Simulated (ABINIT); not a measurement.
# Beyond one shot: BN (Qingsongite)

Aim: iterate the self-energy on BN (Qingsongite) and follow the gap from cycle to cycle.

Method: PBE and many-body steps on it, plane waves, in ABINIT 10.8.3.

## Step 1: The starting structure

The structure is cubic, space group F-43m (No. 216). The conventional cell has a = 3.615 Å, b = 3.615 Å, c = 3.615 Å, α = 90.00°, β = 90.00°, γ = 90.00°. Nearest to B lie 4 N at 1.57 Å. Nearest to N lie 4 B at 1.57 Å. Farther neighbours and most contacts between anions are not listed.

The cell and positions come from the Crystallography Open Database and are kept as given unless a step says otherwise.

## Step 2: Empty states on the mesh, 6×6×6 mesh, 66 bands

This step: ABINIT 10.8.3; DFT, PBE, plane waves, norm-conserving pseudopotentials.

The sums over transitions need many empty states on a uniform mesh; this step solves for them.

Contents of run.abi:

```
acell 3*1.0 Angstrom
rprim 
  -0.000000000000 1.807500000000 1.807500000000
  1.807500000000 0.000000000000 1.807500000000
  1.807500000000 1.807500000000 -0.000000000000
ntypat 2
znucl 5 7
natom 2
typat 1 2
xred 
  0.000000000000 0.000000000000 0.000000000000
  0.250000000000 0.250000000000 0.250000000000
pp_dirpath "pseudos"
pseudos "B.upf, N.upf"
ecut 36
ngkpt 6 6 6
nshiftk 1
shiftk 0 0 0
kptopt 1
chksymbreak 0
irdden 1
istwfk *1
nband 66
prtvol 0
optdriver 6
gwr_task "HDIAGO"
paral_kgb 0
occopt 1
indata_prefix "in"
outdata_prefix "out"
tmpdata_prefix "tmp"
```

Run with:

```sh
$ OMP_NUM_THREADS=1 mpirun -n 4 abinit run.abi > log
```

The program printed:

```text
.Version 10.8.3 of ABINIT. v10.8.2 released Aug 2026.

 Symmetries : space group F-4 3 m (#216); Bravais cF (face-center cubic)
[... echo of the input left out ...]
== DATASET  1 ==================================================================
-   mpi_nproc: 4, omp_nthreads: 1 (-1 if OMP is not activated)

--- !DatasetInfo
iteration_state: {dtset: 1, }
dimensions: {natom: 2, nkpt: 16, mband: 66, nsppol: 1, nspinor: 1, nspden: 1, mpw: 869, }
cutoff_energies: {ecut:  36.0, pawecutdg:  -1.0, }
[...]
Indirect band gap semiconductor
 Fundamental gap:     4.535 (eV)
   VBM:     8.220 (eV) at k: [ 0.0000E+00,  0.0000E+00,  0.0000E+00]
   CBM:    12.755 (eV) at k: [ 5.0000E-01,  5.0000E-01,  0.0000E+00]
 Direct gap:         8.878 (eV) at k: [ 0.0000E+00,  0.0000E+00,  0.0000E+00]

== END DATASET(S) ==============================================================
================================================================================

 -outvars: echo values of variables after computation  --------
           etotal      0.0000000000E+00
            nband          66
             nkpt          16
          spgroup         216
 [... the other variables as echoed above ...]

 Calculation completed.
```

It took 3.2 s on 4 MPI ranks of Intel Xeon 6975P-C (Granite Rapids), shared host; peak memory 0.39 GiB; 12 s of CPU time.

Numbers from this step:

- gap: 4.535 eV
- k of the valence top: 0, 0, 0
- k of the conduction bottom: 0.5, 0.5, 0
- least direct gap: 8.878 eV
- k points computed: 16
- lowest point of the top converged band, above the valence top: 124.3645 eV

On this mesh the gap is 4.535 eV.

The density comes from a self-consistent run that is not shown.

## Step 3: Screening, 6×6×6 mesh, 58 bands, screening to 217.7 eV

The RPA dielectric matrix is built and inverted for each q.

This step: RPA screening on PBE, plane waves, norm-conserving pseudopotentials.

run.abi: that of step 2 with these lines changed.

```diff
@@ -20,10 +20,11 @@
 chksymbreak 0
-irdden 1
 istwfk *1
-nband 66
-prtvol 0
-optdriver 6
-gwr_task "HDIAGO"
-paral_kgb 0
 occopt 1
+irdwfk 1
+optdriver 3
+nband 58
+ecuteps 8
+inclvkb 2
+awtr 1
+symchi 1
 indata_prefix "in"
```

The program printed:

```text
.Version 10.8.3 of ABINIT. v10.8.2 released Aug 2026.

 Symmetries : space group F-4 3 m (#216); Bravais cF (face-center cubic)
[... echo of the input left out ...]
== DATASET  1 ==================================================================
-   mpi_nproc: 4, omp_nthreads: 1 (-1 if OMP is not activated)

--- !DatasetInfo
iteration_state: {dtset: 1, }
dimensions: {natom: 2, nkpt: 16, mband: 58, nsppol: 1, nspinor: 1, nspden: 1, mpw: 869, }
cutoff_energies: {ecut:  36.0, pawecutdg:  -1.0, }
electrons: {nelect:   8.00000000E+00, charge:   0.00000000E+00, occopt:   1.00000000E+00, tsmear:   1.00000000E-02, }

 SCREENING: Calculation of the susceptibility and dielectric matrices

 Based on a program developped by R.W. Godby, V. Olevano, G. Onida, and L. Reining.
 Incorporated in ABINIT by V. Olevano, G.-M. Rignanese, and M. Torrent.
.Using double precision arithmetic ; gwpc =  8

[... cell and pseudopotentials left out ...]
--------------------------------------------------------------------------------

 ==== K-mesh for the wavefunctions ====
 Number of points in the irreducible wedge :    16
[... list of points left out ...]
 Together with 24 symmetry operations and time-reversal symmetry
 yields   216 points in the full Brillouin Zone.

 ==== Q-mesh for the screening function ====
 Number of points in the irreducible wedge :    16
[... list of points left out ...]
 Together with 24 symmetry operations and time-reversal symmetry
 yields   216 points in the full Brillouin Zone.

 setmesh: FFT mesh size selected  =    20x   20x   20
          total number of points  =         8000

 vcoul_init : cutoff-mode = AUXILIARY_FUNCTION
 q-points for optical limit:   1
     1)      0.000010    0.000020    0.000030

- screening: taking advantage of time-reversal symmetry
- Maximum band index for partially occupied states nbvw = 4
- Remaining bands to be divided among processors   nbcw = 54
- Number of bands treated by each node ~13

 Number of electrons calculated from density =    8.0000; Expected =    8.0000
 average of density, n =  0.100376
 r_s =    1.3348
 omega_plasma =   30.5612 [eV]

 calculating chi0 at frequencies [eV] :
  1    0.000000E+00    0.000000E+00
  2    0.000000E+00    3.056116E+01

--------------------------------------------------------------------------------
  q-point number  1        q = ( 0.000000, 0.000000, 0.000000) [r.l.u.]
--------------------------------------------------------------------------------
[... chi0 elements left out ...]
 For q-point:  0.000010 0.000020 0.000030
  dielectric constant =   4.3970
  dielectric constant without local fields =   4.7424

  Average fulfillment of the sum rule on Im[epsilon] for q-point    1 :     85.32  [%]
[... wings left out ...]
  q-point number  2        q = ( 0.166667, 0.000000, 0.000000) [r.l.u.]
--------------------------------------------------------------------------------
[... chi0 elements left out ...]
  Average fulfillment of the sum rule on Im[epsilon] for q-point    2 :     95.92  [%]

 [... 14 further q-points ...]
```

The job ended after 5.7 s (4 MPI ranks; peak memory 0.45 GiB).

Numbers from this step:

```
ε∞ with local fields, on this mesh, along the program's q direction : 4.397
the same without local fields                                       : 4.742
plasma frequency                                                    : 30.56 eV
plane waves in the screening matrix                                 : 65
```

Local fields lower ε∞ by 7 %. On a Γ-centred mesh this coarse the value itself is usually too large, while a short band sum pulls it down.

## Step 4: G0W0

The self-energy is evaluated for the states that the input lists, and the levels follow from it, in one-shot runs by the linearised quasiparticle equation.

This step: G0W0 on PBE, plane waves, norm-conserving pseudopotentials.

run.abi: that of step 3 with these lines changed.

```diff
@@ -23,8 +23,17 @@
 irdwfk 1
-optdriver 3
+optdriver 4
 nband 58
+gwcalctyp 0
+ecutsigx 36
+symsigma 1
+nkptgw 2
+kptgw 
+  0.0000000000 0.0000000000 0.0000000000
+  0.5000000000 0.5000000000 0.0000000000
+bdgw 
+  2 7
+  3 6
 ecuteps 8
-inclvkb 2
-awtr 1
-symchi 1
+irdscr 1
+ppmodel 1
 indata_prefix "in"
```

The program printed:

```text
.Version 10.8.3 of ABINIT. v10.8.2 released Aug 2026.

 Symmetries : space group F-4 3 m (#216); Bravais cF (face-center cubic)
[... echo of the input left out ...]
== DATASET  1 ==================================================================
-   mpi_nproc: 4, omp_nthreads: 1 (-1 if OMP is not activated)

--- !DatasetInfo
iteration_state: {dtset: 1, }
dimensions: {natom: 2, nkpt: 16, mband: 58, nsppol: 1, nspinor: 1, nspden: 1, mpw: 869, }
cutoff_energies: {ecut:  36.0, pawecutdg:  -1.0, }
electrons: {nelect:   8.00000000E+00, charge:   0.00000000E+00, occopt:   1.00000000E+00, tsmear:   1.00000000E-02, }

 SIGMA: Calculation of the GW corrections

 Based on a program developped by R.W. Godby, V. Olevano, G. Onida, and L. Reining.
 Incorporated in ABINIT by V. Olevano, G.-M. Rignanese, and M. Torrent.
.Using double precision arithmetic ; gwpc =  8

[... cell and pseudopotentials left out ...]
--------------------------------------------------------------------------------

 ==== K-mesh for the wavefunctions ====
 Number of points in the irreducible wedge :    16
[... list of points left out ...]
 Together with 24 symmetry operations and time-reversal symmetry
 yields   216 points in the full Brillouin Zone.

 ==== Q-mesh for screening function ====
 Number of points in the irreducible wedge :    16
[... list of points left out ...]
 Together with 24 symmetry operations and time-reversal symmetry
 yields   216 points in the full Brillouin Zone.

 vcoul_init : cutoff-mode = AUXILIARY_FUNCTION
 q-points for optical limit:   1
     1)      0.000010    0.000020    0.000030
 setmesh: FFT mesh size selected  =    25x   25x   25
          total number of points  =        15625

 Number of electrons calculated from density =    8.0000; Expected =    8.0000
 average of density, n =  0.100376
 r_s =    1.3348
 omega_plasma =   30.5612 [eV]

 === KS Band Gaps ===
  >>>> For spin  1
   Minimum direct gap =   8.8782 [eV], located at k-point      :   0.0000  0.0000  0.0000
   Fundamental gap    =   4.5349 [eV], Top of valence bands at :   0.0000  0.0000  0.0000
                                       Bottom of conduction at :   0.5000  0.5000  0.0000
 SIGMA fundamental parameters:
 PLASMON POLE MODEL  1
 number of plane-waves for SigmaX                  869
 number of plane-waves for SigmaC and W             65
 number of plane-waves for wavefunctions           869
 number of bands                                    58
 number of independent spin polarizations            1
 number of spinorial components                      1
 number of k-points in IBZ                          16
 number of q-points in IBZ                          16
 number of symmetry operations                      24
 number of k-points in BZ                          216
 number of q-points in BZ                          216
 number of frequencies for dSigma/dE                 9
 frequency step for dSigma/dE [eV]                0.25
 number of omega for Sigma on real axis              0
 max omega for Sigma on real axis  [eV]           0.00
 zcut for avoiding poles [eV]                     0.10

 EPSILON^-1 parameters (SCR file):
 dimension of the eps^-1 matrix on file             65
 dimension of the eps^-1 matrix used                65
 number of plane-waves for wavefunctions           869
 number of bands                                    58
 number of q-points in IBZ                          16
 number of frequencies                               2
 number of real frequencies                          1
 number of imag frequencies                          1

 matrix elements of self-energy operator (all in [eV])

 Perturbative Calculation

--- !SelfEnergy_ee
iteration_state: {dtset: 1, }
kpoint     : [   0.000,    0.000,    0.000, ]
spin       : 1
KS_gap     :    8.878
QP_gap     :   10.873
Delta_QP_KS:    1.995
data: !SigmaeeData |
     Band     E0 <VxcDFT>   SigX SigC(E0)      Z dSigC/dE  Sig(E)    E-E0       E
        2   8.220 -18.521 -22.105   2.663   0.828  -0.207 -19.284  -0.763   7.457
        3   8.220 -18.521 -22.105   2.663   0.828  -0.207 -19.284  -0.763   7.457
        4   8.220 -18.521 -22.105   2.663   0.828  -0.207 -19.284  -0.763   7.457
        5  17.099 -13.778  -7.120  -5.195   0.842  -0.187 -12.546   1.232  18.331
        6  17.099 -13.778  -7.120  -5.195   0.842  -0.187 -12.546   1.232  18.331
        7  17.099 -13.778  -7.120  -5.195   0.842  -0.187 -12.546   1.232  18.331

--- !SelfEnergy_ee
iteration_state: {dtset: 1, }
kpoint     : [   0.500,    0.500,    0.000, ]
spin       : 1
KS_gap     :    9.442
QP_gap     :   11.362
Delta_QP_KS:    1.920
data: !SigmaeeData |
     Band     E0 <VxcDFT>   SigX SigC(E0)      Z dSigC/dE  Sig(E)    E-E0       E
        3   3.313 -16.496 -21.664   3.618   0.818  -0.223 -17.763  -1.267   2.046
        4   3.313 -16.496 -21.664   3.618   0.818  -0.223 -17.763  -1.267   2.046
        5  12.755 -12.569  -7.356  -4.447   0.854  -0.171 -11.915   0.654  13.409
        6  17.562 -12.695  -6.758  -5.028   0.851  -0.175 -11.922   0.773  18.335

== END DATASET(S) ==============================================================
================================================================================

 -outvars: echo values of variables after computation  --------
           etotal      0.0000000000E+00
            nband          58
             nkpt          16
          spgroup         216
 [... the other variables as echoed above ...]

 Calculation completed.
```

Wall time 2.1 s (4 MPI ranks); peak memory 0.11 GiB; 7.6 s of CPU time.

Numbers from this step:

```yaml
g0w0_gap_on_the_points_computed: 5.952 eV
starting_gap_on_the_mesh: 4.535 eV
k_of_the_valence_top: 0, 0, 0
k_of_the_conduction_bottom: 0.5, 0.5, 0
z_at_the_valence_top: 0.828
z_at_the_conduction_bottom: 0.854
least_direct_g0w0_gap_on_the_computed_points: 10.87 eV
```

The gap on the mesh goes from 4.53 eV to 5.95 eV, a correction of +1.42 eV.

## Step 5: QSGW, cycle 1

This step: QSGW on PBE, plane waves, norm-conserving pseudopotentials.

run.abi: that of step 4 with these lines changed.

```diff
@@ -25,12 +25,40 @@
 nband 58
-gwcalctyp 0
+gwcalctyp 28
 ecutsigx 36
-symsigma 1
-nkptgw 2
+symsigma 0
+nkptgw 16
 kptgw 
   0.0000000000 0.0000000000 0.0000000000
+  0.1666666667 0.0000000000 0.0000000000
+  0.3333333333 0.0000000000 0.0000000000
+  0.5000000000 0.0000000000 0.0000000000
+  0.1666666667 0.1666666667 0.0000000000
+  0.3333333333 0.1666666667 0.0000000000
+  0.5000000000 0.1666666667 0.0000000000
+  -0.3333333333 0.1666666667 0.0000000000
+  -0.1666666667 0.1666666667 0.0000000000
+  0.3333333333 0.3333333333 0.0000000000
+  0.5000000000 0.3333333333 0.0000000000
+  -0.3333333333 0.3333333333 0.0000000000
   0.5000000000 0.5000000000 0.0000000000
+  0.5000000000 0.3333333333 0.1666666667
+  -0.3333333333 0.3333333333 0.1666666667
+  -0.3333333333 0.5000000000 0.1666666667
 bdgw 
-  2 7
-  3 6
+  1 14
+  1 14
+  1 14
+  1 14
+  1 14
+  1 14
+  1 14
+  1 14
+  1 14
+  1 14
+  1 14
+  1 14
+  1 14
+  1 14
+  1 14
+  1 14
 ecuteps 8
@@ -38,2 +66,3 @@
 ppmodel 1
+rhoqpmix 0.3
 indata_prefix "in"
```

The program printed:

```text
.Version 10.8.3 of ABINIT. v10.8.2 released Aug 2026.

 Symmetries : space group F-4 3 m (#216); Bravais cF (face-center cubic)
[... echo of the input left out ...]
== DATASET  1 ==================================================================
-   mpi_nproc: 4, omp_nthreads: 1 (-1 if OMP is not activated)

--- !DatasetInfo
iteration_state: {dtset: 1, }
dimensions: {natom: 2, nkpt: 16, mband: 58, nsppol: 1, nspinor: 1, nspden: 1, mpw: 869, }
cutoff_energies: {ecut:  36.0, pawecutdg:  -1.0, }
electrons: {nelect:   8.00000000E+00, charge:   0.00000000E+00, occopt:   1.00000000E+00, tsmear:   1.00000000E-02, }

 SIGMA: Calculation of the GW corrections

 Based on a program developped by R.W. Godby, V. Olevano, G. Onida, and L. Reining.
 Incorporated in ABINIT by V. Olevano, G.-M. Rignanese, and M. Torrent.
.Using double precision arithmetic ; gwpc =  8

[... cell and pseudopotentials left out ...]
--------------------------------------------------------------------------------

 ==== K-mesh for the wavefunctions ====
 Number of points in the irreducible wedge :    16
[... list of points left out ...]
 Together with 24 symmetry operations and time-reversal symmetry
 yields   216 points in the full Brillouin Zone.

 ==== Q-mesh for screening function ====
 Number of points in the irreducible wedge :    16
[... list of points left out ...]
 Together with 24 symmetry operations and time-reversal symmetry
 yields   216 points in the full Brillouin Zone.

 vcoul_init : cutoff-mode = AUXILIARY_FUNCTION
 q-points for optical limit:   1
     1)      0.000010    0.000020    0.000030
 setmesh: FFT mesh size selected  =    25x   25x   25
          total number of points  =        15625

 Number of electrons calculated from density =    8.0000; Expected =    8.0000
[...]
QP_gap     :   16.920
Delta_QP_KS:    2.878
data: !SigmaeeData |
     Band     E_DFT   <VxcDFT>   E(N-1)  <Hhartree>   SigX  SigC[E(N-1)]    Z     dSigC/dE  Sig[E(N)]  DeltaE  E(N)_pert E(N)_diago
[...]
--- !SelfEnergy_ee
iteration_state: {dtset: 1, }
kpoint     : [  -0.333,    0.500,    0.167, ]
spin       : 1
KS_gap     :   13.976
QP_gap     :   16.812
Delta_QP_KS:    2.835
data: !SigmaeeData |
     Band     E_DFT   <VxcDFT>   E(N-1)  <Hhartree>   SigX  SigC[E(N-1)]    Z     dSigC/dE  Sig[E(N)]  DeltaE  E(N)_pert E(N)_diago
[...]
13    50.804   -13.678    50.804    64.482    -4.254   -11.725     1.000     0.000   -15.979    -2.301    48.503    48.421
       14    52.608   -12.421    52.608    65.029    -3.361   -12.185     1.000     0.000   -15.546    -3.125    49.482    49.819

 New Fermi energy :        3.823128E-01 Ha ,    1.040326E+01 eV
 New Exchange energy :    -3.386380E+00 Ha ,   -9.214810E+01 eV

 === QP Band Gaps ===
  >>>> For spin  1
   Minimum direct gap =  11.2681 [eV], located at k-point      :   0.0000  0.0000  0.0000
   Fundamental gap    =   6.2186 [eV], Top of valence bands at :   0.0000  0.0000  0.0000
                                       Bottom of conduction at :   0.5000  0.5000  0.0000

 writing QP data on file : out_QPS

 Convergence of QP corrections
 >>>>> For spin  1 <<<<<
.  kptgw no:  1; Maximum DeltaE = (  -2.583   0.025) for band index:  1
.  kptgw no:  2; Maximum DeltaE = (  -2.577   0.044) for band index:  1
.  kptgw no:  3; Maximum DeltaE = (  -2.533   0.021) for band index:  1
[...]
.  kptgw no: 15; Maximum DeltaE = (  -2.488  -0.808) for band index: 13
.  kptgw no: 16; Maximum DeltaE = (  -3.125  -1.853) for band index: 14

== END DATASET(S) ==============================================================
================================================================================

 -outvars: echo values of variables after computation  --------
           etotal      0.0000000000E+00
            nband          58
             nkpt          16
          spgroup         216
 [... the other variables as echoed above ...]

 Calculation completed.
```

It took 60 s on 4 MPI ranks; peak memory 0.67 GiB.

Numbers from this step:

| Quantity | Value |
| --- | --- |
| quasiparticle gap on the mesh | 6.219 eV |
| gap of the density functional on the mesh | 4.535 eV |
| k of the valence top | 0, 0, 0 |
| k of the conduction bottom | 0.5, 0.5, 0 |
| Z at the valence top | 1 |
| Z at the conduction bottom | 1 |
| least direct quasiparticle gap on the computed points | 11.27 eV |

Against G0W0 in ABINIT (6×6×6 mesh, 58 bands, screening to 217.7 eV, Godby-Needs plasmon pole), the gap moves by +0.267 eV.

(Continued in part 2 of 4.)

[Paths, hosts, dates, memory and timing lines, banners, echoed tables and standing remarks are left out of the program output.]

[Logs are printed without paths, hosts, clocks, repeated set-up lines and the standing remarks that a program may print on its own settings, such as how far it seeks lower states.]

[Runs of the session that timed out or met a known fault of the program may be left out.]

[Hosts, paths, dates, database ids (printed as entryN), source tags and the programs' standing remarks are cut or masked in the printed files.]

[G0W0 gaps are taken among the corrected bands and points alone; a level outside them can change the order at an edge.]

[Where the unnamed code stands beside ABINIT at settings called matched, ABINIT's density can come from a denser mesh and the files from another edition; pairs whose starting gaps differed by over 0.03 eV were left out, so agreement reads better than it is.]
